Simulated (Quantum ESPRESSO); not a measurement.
# Core-hole calculation of the S K edge in Nd2SO2 (P-3m1), part 2 of 4

What does one-electron theory with a core hole give for the S K edge of Nd2SO2 (P-3m1)?

Quantum ESPRESSO 7.5; X-ray absorption near-edge structure, plane-wave PAW LDA, one-electron final states by a Lanczos continued fraction.

So far. Step 2 (The field without a hole): The mesh shows a gap of 2.00 eV, so the hole is first treated in a charged cell, without the excited electron. Step 3 (Spectrum without a core hole, S atom 3): Main maxima below 24 eV (height): 5.8 eV (1.72), 7.7 eV (1.63), 9.7 eV (1.41), 15.4 eV (1.09), 20.2 eV (0.97) and 21.6 eV (1.06). A K edge sees empty p states on the absorber.

## (6) The atom with a core hole

Level of this step: all-electron atom with a core hole and its PAW potential, LDA, scalar-relativistic (Quantum ESPRESSO).

The frozen core must hold the hole, so the absorber gets a data set of its own.

File S.lda-nl-kjpaw-1sch.ld1.in:

```
&input
   title='S', zed=16., rel=1, iswitch=3, dft='PZ',
   config='1s1 2s2 2p6 3s2 3p5 3d-1'
/
&inputp
   file_pseudopw='S.lda-nl-kjpaw-1sch.UPF', author='',
   lpaw=.true.,
   pseudotype=3,
   lloc=2,
   which_augfun='PSQ',
   rmatch_augfun_nc=.true.,
   nlcc=.true.,
   new_core_ps=.true.,
   rcore=1.5,
   tm=.true.,
   zval=7,
   lgipaw_reconstruction=.true., use_paw_as_gipaw=.true.
/
5
3S  1  0  2.00  0.00  1.50  1.70  0.0
3S  1  0  0.00  6.00  1.50  1.70  0.0
3P  2  1  5.00  0.00  1.50  1.70  0.0
3P  2  1  0.00  3.00  1.50  1.70  0.0
3D  3  2  0.00  1.50  1.60  1.60  0.0
```

The run is started by

```
> ld1.x < S.lda-nl-kjpaw-1sch.ld1.in > S.lda-nl-kjpaw-1sch.ld1.out
```

The log of the run:

```text
     [... banner and references ...]
PAW data will be used for GIPAW calculation
     --------------------------- All-electron run ----------------------------

     S
     scalar relativistic calculation

     atomic number is 16.00
     dft =PZ   lsd =0 sic =0 latt =0  beta=0.20 tr2=1.0E-14
     Exchange-correlation= PZ
                           (   1   1   0   0   0   0   0)
     mesh =1151 r(mesh) =  99.72449 a.u. xmin = -7.00 dx = 0.01250
     1 Ry =  13.60569312 eV, c = 137.03599908

     n l     nl                  e(Ry)          e(Ha)          e(eV)
     1 0     1S 1( 1.00)      -188.2481       -94.1240     -2561.2453
     2 0     2S 1( 2.00)       -17.7543        -8.8771      -241.5591
     2 1     2P 1( 6.00)       -14.1126        -7.0563      -192.0117
[...]
final scf error:  5.9E-15 reached in  31 iterations

     Etot =    -614.015646 Ry,    -307.007823 Ha,   -8354.108453 eV

     Ekin =     615.127413 Ry,     307.563707 Ha,    8369.234816 eV
     Encl =   -1500.848416 Ry,    -750.424208 Ha,  -20420.082973 eV
     Eh   =     312.508739 Ry,     156.254369 Ha,    4251.897998 eV
     Exc  =     -40.803382 Ry,     -20.401691 Ha,    -555.158293 eV

     normalization and overlap integrals

     s(1S/1S) =  1.000000  <r> =   0.0954  <r2> =    0.0122  r(max) =   0.0625
     s(1S/2S) = -0.001135
     s(1S/3S) = -0.000363
     s(2S/2S) =  1.000000  <r> =   0.4577  <r2> =    0.2488  r(max) =   0.3734
     s(2S/3S) = -0.000195
     s(2P/2P) =  1.000000  <r> =   0.4094  <r2> =    0.2087  r(max) =   0.3019
     s(2P/3P) = -0.000144
     s(3S/3S) =  1.000000  <r> =   1.5705  <r2> =    2.8774  r(max) =   1.3033
     s(3P/3P) =  1.000000  <r> =   1.8394  <r2> =    4.0846  r(max) =   1.4225

[...]
final scf error:  5.9E-15 reached in  31 iterations

     Etot =    -614.015646 Ry,    -307.007823 Ha,   -8354.108453 eV

     Ekin =     615.127413 Ry,     307.563707 Ha,    8369.234816 eV
     Encl =   -1500.848416 Ry,    -750.424208 Ha,  -20420.082973 eV
     Eh   =     312.508739 Ry,     156.254369 Ha,    4251.897998 eV
     Exc  =     -40.803382 Ry,     -20.401691 Ha,    -555.158293 eV

     normalization and overlap integrals

     s(1S/1S) =  1.000000  <r> =   0.0954  <r2> =    0.0122  r(max) =   0.0625
     s(1S/2S) = -0.001135
     s(1S/3S) = -0.000363
     s(2S/2S) =  1.000000  <r> =   0.4577  <r2> =    0.2488  r(max) =   0.3734
     s(2S/3S) = -0.000195
     s(2P/2P) =  1.000000  <r> =   0.4094  <r2> =    0.2087  r(max) =   0.3019
     s(2P/3P) = -0.000144
     s(3S/3S) =  1.000000  <r> =   1.5705  <r2> =    2.8774  r(max) =   1.3033
     s(3P/3P) =  1.000000  <r> =   1.8394  <r2> =    4.0846  r(max) =   1.4225

     ------------------------ End of All-electron run ------------------------

     ---------------------- Testing the pseudopotential ----------------------

     S
     scalar relativistic calculation

     atomic number is 16.00   valence charge is  7.00
     dft = SLA  PZ   NOGX NOGC   lsd =0 sic =0 latt =0  beta=0.20 tr2=1.0E-14
     mesh =1151 r(mesh) =  99.72449 xmin = -7.00 dx = 0.01250

     n l     nl             e AE (Ry)        e PS (Ry)    De AE-PS (Ry)
     1 0     3S   1( 2.00)       -1.45077       -1.45078        0.00000
     2 1     3P   1( 5.00)       -0.64806       -0.64807        0.00000

     eps = 1.5E-17  iter =  4

     Etot =    -614.015646 Ry,    -307.007823 Ha,   -8354.108453 eV
     Etotps =   -63.747696 Ry,     -31.873848 Ha,    -867.331583 eV

     Ekin =      38.094790 Ry,      19.047395 Ha,     518.306018 eV
     Encl =     -86.334792 Ry,     -43.167396 Ha,   -1174.644681 eV
     Ehrt =      25.295685 Ry,      12.647842 Ha,     344.165322 eV
     Ecxc =     -40.803378 Ry,     -20.401689 Ha,    -555.158243 eV
     (Ecc =      -0.176558 Ry,      -0.088279 Ha,      -2.402190 eV)

     ---------------------- End of pseudopotential test ----------------------
```

It took 0.79 s on 1 MPI rank of AMD EPYC 9R45, shared host; peak memory 0.13 GiB.

Removing the core electron and adding it to the valence shell costs the free atom 2471.4 eV.

## (7) Supercell with FCH, S atom 3

The holes are 6.8 Å apart. The excited electron is left out and a uniform background balances the charge.

File scf.in:

```
&control
   calculation='scf', prefix='x', pseudo_dir='../pp', outdir='tmp', tprnfor=.true.
/
&system
   ibrav=0, nat=15, ntyp=4, nbnd=64
   ecutwfc=47, ecutrho=360
   occupations='fixed'
   tot_charge=1
/
&electrons
   conv_thr=1.5e-07, electron_maxstep=120
   mixing_beta=0.5
/
ATOMIC_SPECIES
Nd 1.0 Nd.lda-spdn-kjpaw.UPF
S0 1.0 S.lda-nl-kjpaw-1sch.UPF
S 1.0 S.lda-nl-kjpaw.UPF
O 1.0 O.lda-n-kjpaw.UPF
CELL_PARAMETERS angstrom
  0.00000000 0.00000000 6.79000000
  0.00000000 6.83467249 0.00000000
  -5.91900000 -3.41733624 0.00000000
ATOMIC_POSITIONS crystal
Nd   0.71000000 0.00000000 0.66666667
Nd   0.71000000 0.33333333 0.33333333
Nd   0.71000000 0.66666667 0.00000000
Nd   0.29000000 0.33333333 0.00000000
Nd   0.29000000 0.66666667 0.66666667
Nd   0.29000000 0.00000000 0.33333333
S0   0.00000000 0.00000000 0.00000000
S    0.00000000 0.33333333 0.66666667
S    0.00000000 0.66666667 0.33333333
O    0.36000000 0.00000000 0.66666667
O    0.36000000 0.33333333 0.33333333
O    0.36000000 0.66666667 0.00000000
O    0.64000000 0.33333333 0.00000000
O    0.64000000 0.66666667 0.66666667
O    0.64000000 0.00000000 0.33333333
K_POINTS automatic
3 3 3 0 0 0
```

The run is started by

```
> OMP_NUM_THREADS=1 mpirun --oversubscribe --bind-to none -np 4 pw.x -nk 4 -in scf.in > scf.out
```

The log of the run:

```text
     [... banner and references ...]
[banner, memory and clock lines left out]
using ibrav=0 with symmetry is DISCOURAGED, use correct ibrav instead

     G-vector sticks info

     bravais-lattice index     =            0
     lattice parameter (alat)  =      12.8312  a.u.
     unit-cell volume          =    1853.6700 (a.u.)^3
     number of atoms/cell      =           15
     number of atomic types    =            4
     number of electrons       =       120.00
     number of Kohn-Sham states=           64
     kinetic-energy cutoff     =      47.0000  Ry
     charge density cutoff     =     360.0000  Ry
     scf convergence threshold =      1.5E-07
     mixing beta               =       0.5000
     number of iterations used =            8  plain     mixing
     Exchange-correlation= SLA  PZ   NOGX NOGC
                           (   1   1   0   0   0   0   0)

     celldm(1)=  12.831240  celldm(2)=   0.000000  celldm(3)=   0.000000
     celldm(4)=   0.000000  celldm(5)=   0.000000  celldm(6)=   0.000000

     crystal axes: (cart. coord. in units of alat)
               a(1) = (   0.000000   0.000000   1.000000 )
               a(2) = (   0.000000   1.006579   0.000000 )
               a(3) = (  -0.871723  -0.503290   0.000000 )

     reciprocal axes: (cart. coord. in units 2 pi/alat)
               b(1) = (  0.000000 -0.000000  1.000000 )
               b(2) = ( -0.573577  0.993464  0.000000 )
               b(3) = ( -1.147153  0.000000  0.000000 )

     PseudoPot. #1 for Nd:     Pseudo is Projector augmented-wave + core cor, Zval = 11.0

     ../pp/S.lda-nl-kjpaw-1sch.UPF
     Pseudo is Projector augmented-wave + core cor, Zval =  7.0
     Shape of augmentation charge: PSQ
[...]
ethr =  6.76E-10,  avg # of iterations =  1.0

     total energy              =   -3352.32393863 Ry
     estimated scf accuracy    <       0.00000055 Ry

     iteration # 16     ecut=    47.00 Ry     beta= 0.50
     Davidson diagonalization with overlap
     ethr =  4.58E-10,  avg # of iterations =  2.0

     End of self-consistent calculation

          k = 0.0000 0.0000 0.0000 ( 10055 PWs)   bands (ev):

   -26.8998 -26.7980 -26.7885 -26.7885 -26.7882 -26.7882  -9.9620  -9.9620
    -9.9346  -9.9346  -9.4863  -8.5292  -8.3911  -8.1680  -8.0738  -7.9641
    -7.9641  -7.9276  -7.9276  -7.8869  -7.8869  -7.8659  -7.7545  -7.7545
[...]
6.6778   6.8152   6.8152   6.8283   7.7906   7.8352   7.8793   7.8793
     7.8812   8.6914   8.9730   8.9730  11.3724  11.5349  12.0946  13.2826

     [... bands of 6 further k-points ...]

     highest occupied, lowest unoccupied level (ev):     9.1771   11.3724

!    total energy              =   -3352.32393854 Ry
     total all-electron energy =   -118514.106344 Ry
     estimated scf accuracy    <       0.00000014 Ry

     The total energy is the sum of the following terms:
     one-electron contribution =    -113.29094748 Ry
     hartree contribution      =     131.31791146 Ry
     xc contribution           =    -470.32293945 Ry
     ewald contribution        =    -554.24530140 Ry
     one-center paw contrib.   =   -2345.78266167 Ry

     convergence has been achieved in  16 iterations

     Forces acting on atoms (cartesian axes, Ry/au):

     atom    1 type  1   force =     0.02501074    0.01443996    0.02479388
     atom    2 type  1   force =    -0.02501074    0.01443996    0.02479388
     atom    3 type  1   force =    -0.00000000   -0.02887992    0.02479388
[...]
atom   14 type  4   force =    -0.00371365    0.00214408   -0.02957449
     atom   15 type  4   force =     0.00371365    0.00214408   -0.02957449

     Total force =     0.118537     Total SCF correction =     0.000616

     XML data file, charge density, pseudopotentials, collected wavefunctions
```

The job ended after 33 s (4 MPI ranks; peak memory 0.41 GiB).

Energy with the hole: -1612466.562 eV, cores included.

(Part 2 of 4 ends here.)

[Banner, clock and machine lines of the logs are left out without a mark of their own.]

[Logs are printed without paths, hosts, clocks, repeated set-up lines and the standing remarks that a program may print on its own settings, such as how far it seeks lower states.]

[Hosts, paths, dates, database ids (printed as entryN), source tags and the programs' standing remarks are cut or masked in the printed files.]

[Lists of maxima count a maximum above −3 eV only where it reaches 4 % of the highest in the window and stands out from its surroundings by 2 % of it (1.5 % where it reaches 55 %); shoulders and weaker maxima are passed over, and of the rest the first, up to two pre-edge ones and the few strongest are named.]
